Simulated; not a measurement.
Entries from a set of simulations; values are calculated unless marked as measured.

```xyz
9
Lattice="-2.061 2.061 9.489 2.061 -2.061 9.489 2.061 2.061 -9.489" Properties=species:S:1:pos:R:3 pbc="T T T" subject="La2Fe2Se2O3: parallel and opposed starts" method="PBE with U = 4.5 eV on Fe d; plane-wave spin-polarised DFT, collinear, PAW, self-consistent single point; PAW set soft_1 (and 2 further levels or steps)" program="unnamed code" settings_of_one_run="cutoff 420 eV, 8×8×8 k-mesh, Fermi-Dirac occupations, smearing width 0.05 eV, start orbitals atoms, PAW set soft 1" cost="3 runs, 12 min in all on 4 threads of Intel Xeon Platinum 8488C (Sapphire Rapids), shared host (the runs of this entry)" notes="In doubt: couplings from runs with rigid moments are approximate, which bears on exchange couplings and what follows from them. The program’s warnings: near symmetry operations not taken, seeded moment not kept and stability check not made. Functional: PBE with U = 4.5 eV on Fe d. Moments collapse or turn in other orders of this system. The cell is a computed entry of a database, at its computed volume; whether it is the phase that this substance takes at low temperature was not checked, so the results belong to this structure alone." lowest_state_found="antiferromagnetic (initial ferro ++)" largest_site_moment_in_that_state="3.32 μB" net_moment_a_cell_in_that_state="0 μB"
La    0.000    0.000    5.953
La    0.000    0.000   13.026
Fe    2.061    0.000    0.000
Fe    0.000    2.061    0.000
Se    0.000    0.000   17.122
Se    0.000    0.000    1.857
O     0.000    0.000    9.489
O     2.061    0.000    4.745
O     0.000    2.061    4.745
```

[Logs and program files are shortened in this print: banners, set-up blocks, solver, clock and traceback lines can be left out without a mark of their own.]

[Logs are printed without paths, hosts, clocks, repeated set-up lines and the standing remarks that a program may print on its own settings, such as how far it seeks lower states.]

[Hosts, paths, dates, database ids (printed as entryN), source tags and the programs' standing remarks are cut or masked in the printed files.]

[Where a cell is said to come from a database of computed structures, the database is the Materials Project.]
